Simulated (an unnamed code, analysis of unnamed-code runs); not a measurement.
# B2O3 (Cmc2_1), nudged elastic band: V_O hop (2.4 Å) (q = +2)

Aim: the barrier of one jump in B2O3 (Cmc2_1) at charge +2: V_O hop (2.4 Å). The model is a cell of 120 host atoms with 1 O taken out; O is the atom that moves.

Main program and level: unnamed code; plane-wave PAW DFT, PBEsol; nudged elastic band between two relaxed defect structures at fixed charge in a uniform background.

This is a report of a sequence of runs, with most program output left out.

**1. Starting point**

The cell holds 119 atoms: 48 B and 71 O. Cell: a = 9.090 Å, b = 9.090 Å, c = 12.403 Å, α = 90.0°, β = 90.0°, γ = 61.2°. It derives from B2O3 (space group Cmc2_1). Nearest the centre at fractional (0.419, 0.726, 0.486): B100 at 0.83 Å, O46 at 1.19 Å, O109 at 2.09 Å, O107 at 2.13 Å, B42 at 2.20 Å, B44 at 2.25 Å, O97 at 2.43 Å, B14 at 2.56 Å. The cell carries charge +2.

The cell's shortest repeat is 9.1 Å.

**2. Relaxation of the start point, charge +2**

The ends come first: from an unrelaxed start the top is counted from too high an energy, and the barrier comes out too low. Small random displacements break the symmetry of the ideal sites, so that the defect can distort if it gains by it. The charge of +2 is set by the electron count, and a uniform background keeps the cell neutral.

File qp2_c120k1s.start/input.yaml:

```yaml
crystal:
  lattice:
    - [7.82613652, -4.62425029, 0.0]
    - [7.82613652, 4.62425029, 0.0]
    - [0.0, 0.0, 12.40321566]
  atoms:
    - { symbol: B, position: [0.00316275, 0.16197423, 0.18923033] }
    - { symbol: B, position: [0.49683725, 0.33802577, 0.02256367] }
[... 6 atom lines left out ...]
    - { symbol: O, position: [0.33015121, 0.4604434, 0.30620152] }
[... 1 atom line left out ...]
    - { symbol: B, position: [0.00316275, 0.16197423, 0.52256367] }
    - { symbol: B, position: [0.49683725, 0.33802577, 0.355897] }
    - { symbol: B, position: [0.16197423, 0.00316275, 0.355897] }
    - { symbol: B, position: [0.33802577, 0.49683725, 0.52256367] }
    - { symbol: O, position: [0.37759302, 0.12240698, 0.50000362] }
[... 1 atom line left out ...]
    - { symbol: O, position: [0.4604434, 0.33015121, 0.47286819] }
    - { symbol: O, position: [0.0395566, 0.16984879, 0.63953485] }
    - { symbol: O, position: [0.33015121, 0.4604434, 0.63953485] }
    - { symbol: O, position: [0.16984879, 0.0395566, 0.47286819] }
[... 1 atom line left out ...]
    - { symbol: B, position: [0.49683725, 0.33802577, 0.68923033] }
    - { symbol: B, position: [0.16197423, 0.00316275, 0.68923033] }
[... 10 atom lines left out ...]
    - { symbol: B, position: [0.33802577, 0.99683725, 0.18923033] }
    - { symbol: O, position: [0.37759302, 0.62240698, 0.16667029] }
[... 3 atom lines left out ...]
    - { symbol: O, position: [0.33015121, 0.9604434, 0.30620152] }
[... 1 atom line left out ...]
    - { symbol: B, position: [0.00316275, 0.66197423, 0.52256367] }
    - { symbol: B, position: [0.49683725, 0.83802577, 0.355897] }
    - { symbol: B, position: [0.16197423, 0.50316275, 0.355897] }
    - { symbol: B, position: [0.33802577, 0.99683725, 0.52256367] }
    - { symbol: O, position: [0.12240698, 0.87759302, 0.33333695] }
    - { symbol: O, position: [0.4604434, 0.83015121, 0.47286819] }
    - { symbol: O, position: [0.0395566, 0.66984879, 0.63953485] }
    - { symbol: O, position: [0.33015121, 0.9604434, 0.63953485] }
    - { symbol: O, position: [0.16984879, 0.5395566, 0.47286819] }
[... 1 atom line left out ...]
    - { symbol: B, position: [0.49683725, 0.83802577, 0.68923033] }
[... 3 atom lines left out ...]
    - { symbol: O, position: [0.12240698, 0.87759302, 0.66667029] }
    - { symbol: O, position: [0.4604434, 0.83015121, 0.80620152] }
[... 11 atom lines left out ...]
    - { symbol: O, position: [0.83015121, 0.4604434, 0.30620152] }
[... 4 atom lines left out ...]
    - { symbol: B, position: [0.83802577, 0.49683725, 0.52256367] }
[... 1 atom line left out ...]
    - { symbol: O, position: [0.62240698, 0.37759302, 0.33333695] }
[... 2 atom lines left out ...]
    - { symbol: O, position: [0.83015121, 0.4604434, 0.63953485] }
[... 6 atom lines left out ...]
    - { symbol: O, position: [0.62240698, 0.37759302, 0.66667029] }
[... 4 atom lines left out ...]
    - { symbol: B, position: [0.50316275, 0.66197423, 0.18923033] }
[... 6 atom lines left out ...]
    - { symbol: O, position: [0.5395566, 0.66984879, 0.30620152] }
[... 2 atom lines left out ...]
    - { symbol: B, position: [0.50316275, 0.66197423, 0.52256367] }
    - { symbol: B, position: [0.99683725, 0.83802577, 0.355897] }
    - { symbol: B, position: [0.66197423, 0.50316275, 0.355897] }
[... 1 atom line left out ...]
    - { symbol: O, position: [0.87759302, 0.62240698, 0.50000362] }
    - { symbol: O, position: [0.62240698, 0.87759302, 0.33333695] }
    - { symbol: O, position: [0.9604434, 0.83015121, 0.47286819] }
    - { symbol: O, position: [0.5395566, 0.66984879, 0.63953485] }
[... 1 atom line left out ...]
    - { symbol: O, position: [0.66984879, 0.5395566, 0.47286819] }
[... 1 atom line left out ...]
    - { symbol: B, position: [0.99683725, 0.83802577, 0.68923033] }
    - { symbol: B, position: [0.66197423, 0.50316275, 0.68923033] }
[... 2 atom lines left out ...]
    - { symbol: O, position: [0.62240698, 0.87759302, 0.66667029] }
[... 3 atom lines left out ...]
    - { symbol: O, position: [0.66984879, 0.5395566, 0.80620152] }
total_charge: 2
basis:
  ecutwfc: 420
  xc_grid: 2
hamiltonian:
  xc: pbesol
kpoints:
  mp_grid: { grid: [1, 1, 1], shift: [0.25, 0.25, 0.25] }
scf:
  occupations: { method: fixed }
  max_iter: 150
output:
  forces: true
relax:
  f_tol: 0.02
  max_steps: 70
  random_displacement: { amplitude: 0.03, seed: 1369 }
```

On the command line:

```console
$ dft run input.yaml --threads 4 --pin off --max-ram 14131MiB --backend cpu --events-out ev --progress --plain --runs-dir out
```

Run time: 2.3 min. Hardware: 4 threads of Arm Neoverse V1, shared host; peak memory 1.8 GiB; 8.8 min of CPU time.

Step by step:

| step | energy less that of the first step (eV) | largest force component (eV/Å) |
| --- | --- | --- |
| 1 | 0.0000 | 4.2236 |
| 2 | -2.7643 | 4.9081 |
| 3 | -5.3261 | 2.2754 |
| 4 | -5.2122 | 2.0787 |
| 5 | -5.8451 | 1.0155 |
| 6 | -5.9532 | 0.1282 |
| 7 | -5.9584 | 0.0191 |
| 8 | -5.9584 | 0.0191 |

Relaxation step 4 was tried and not accepted.

The atoms that moved most (Å, from the sites as typed, ahead of the random displacement):

| atom | dx | dy | dz | length |
| --- | --- | --- | --- | --- |
| B14 | -0.556 | -0.129 | 0.053 | 0.573 |
| B100 | 0.556 | -0.129 | 0.053 | 0.573 |
| B70 | -0.016 | -0.094 | 0.030 | 0.100 |
| B73 | 0.016 | -0.094 | 0.030 | 0.100 |
| B51 | 0.045 | 0.055 | 0.052 | 0.088 |
| B52 | -0.045 | 0.055 | 0.052 | 0.088 |
| B43 | -0.002 | 0.012 | -0.074 | 0.075 |
| B42 | 0.002 | 0.013 | -0.074 | 0.075 |

Neighbours of O46 at the end:

| atom | distance (Å) |
| --- | --- |
| B100 | 1.365 |
| B42 | 1.565 |
| B44 | 1.587 |
| O20 | 2.368 |
| O39 | 2.379 |
| O109 | 2.379 |
| O107 | 2.394 |
| O97 | 2.420 |
| O15 | 2.426 |
| O48 | 2.427 |
| O105 | 2.451 |

Numbers from this step:

- free energy: -47272.0867 eV
- r.m.s. move of the farther half of the atoms: 0.01806 Å
- largest move from the ideal geometry of this structure, a common shift of the far atoms taken out: 0.5757 Å

The relaxation gained 5.958 eV and ended with a largest force component of 0.019 eV/Å.

**3. Relaxation of the end point, charge +2**

The end point is relaxed in the same cell and settings, so that the two energies compare. Atoms more than 3.2 Å from the middle of the hop start where the first relaxation left them, the nearer ones on or close to their ideal places, with small random displacements.

File qp2_c120k1s.end/input.yaml:

```yaml
crystal:
  lattice:
    - [7.82613652, -4.62425029, 0.0]
    - [7.82613652, 4.62425029, 0.0]
    - [0.0, 0.0, 12.40321566]
  atoms:
    - { symbol: B, position: [0.00252674, 0.16221235, 0.18837639] }
    - { symbol: B, position: [0.49765425, 0.3378081, 0.02139795] }
[... 11 atom lines left out ...]
    - { symbol: B, position: [0.33802577, 0.49683725, 0.52256367] }
[... 5 atom lines left out ...]
    - { symbol: O, position: [0.16984879, 0.0395566, 0.47286819] }
[... 18 atom lines left out ...]
    - { symbol: O, position: [0.33015121, 0.9604434, 0.30620152] }
[... 2 atom lines left out ...]
    - { symbol: B, position: [0.49683725, 0.83802577, 0.355897] }
[... 1 atom line left out ...]
    - { symbol: B, position: [0.33802577, 0.99683725, 0.52256367] }
[... 1 atom line left out ...]
    - { symbol: O, position: [0.377441, 0.622559, 0.500062] }
[... 1 atom line left out ...]
    - { symbol: O, position: [0.33015121, 0.9604434, 0.63953485] }
[... 48 atom lines left out ...]
    - { symbol: O, position: [0.5395566, 0.66984879, 0.30620152] }
[... 2 atom lines left out ...]
    - { symbol: B, position: [0.50316275, 0.66197423, 0.52256367] }
[... 1 atom line left out ...]
    - { symbol: B, position: [0.66197423, 0.50316275, 0.355897] }
[... 4 atom lines left out ...]
    - { symbol: O, position: [0.5395566, 0.66984879, 0.63953485] }
[... 1 atom line left out ...]
    - { symbol: O, position: [0.66984879, 0.5395566, 0.47286819] }
[... 9 atom lines left out ...]
    - { symbol: O, position: [0.67030917, 0.53895412, 0.8053124] }
total_charge: 2
basis:
  ecutwfc: 420
  xc_grid: 2
hamiltonian:
  xc: pbesol
kpoints:
  mp_grid: { grid: [1, 1, 1], shift: [0.25, 0.25, 0.25] }
scf:
  occupations: { method: fixed }
  max_iter: 150
output:
  forces: true
relax:
  f_tol: 0.02
  max_steps: 70
  random_displacement: { amplitude: 0.01, seed: 1369 }
```

Run time: 2.2 min. Hardware: 4 threads; peak memory 1.8 GiB; 8.4 min of CPU time.

Relaxation path:

| step | energy less that of the first step (eV) | largest force component (eV/Å) |
| --- | --- | --- |
| 1 | 0.0000 | 4.6463 |
| 2 | -2.7879 | 3.9808 |
| 3 | -4.4547 | 4.6558 |
| 4 | -4.9970 | 0.4231 |
| 5 | -5.0400 | 0.4734 |
| 6 | -5.0843 | 0.0741 |
| 7 | -5.0873 | 0.0271 |
| 8 | -5.0875 | 0.0095 |

The atoms that moved most (Å, from the sites as typed, ahead of the random displacement):

| atom | dx | dy | dz | length |
| --- | --- | --- | --- | --- |
| B100 | -0.274 | -0.346 | 0.214 | 0.491 |
| B44 | 0.097 | 0.369 | 0.187 | 0.425 |
| B42 | 0.076 | -0.039 | -0.384 | 0.394 |
| O105 | 0.000 | -0.043 | 0.113 | 0.121 |
| O15 | -0.008 | -0.098 | -0.061 | 0.116 |
| B70 | 0.073 | 0.053 | -0.022 | 0.093 |
| B73 | 0.025 | 0.080 | 0.008 | 0.084 |
| B52 | 0.029 | -0.056 | -0.039 | 0.074 |

Neighbours of O46 at the end:

| atom | distance (Å) |
| --- | --- |
| B100 | 1.324 |
| B14 | 1.426 |
| O109 | 2.375 |
| O49 | 2.381 |
| O17 | 2.397 |
| O19 | 2.422 |
| O107 | 2.436 |
| B12 | 2.881 |
| B102 | 2.882 |

Numbers from this step:

| Item | Value |
| --- | --- |
| free energy | -47271.2437 eV |
| r.m.s. move of the farther half of the atoms | 0.01914 Å |
| largest move from the ideal geometry of this structure, a common shift of the far atoms taken out | 0.4914 Å |

The relaxation gained 5.088 eV and ended with a largest force component of 0.0095 eV/Å. The end lies 0.843 eV above the start.

(Continued in part 2 of 2.)

[Logs are printed without paths, hosts, clocks, repeated set-up lines and the standing remarks that a program may print on its own settings, such as how far it seeks lower states.]

[Hosts, paths, dates, database ids (printed as entryN), source tags and the programs' standing remarks are cut or masked in the printed files.]
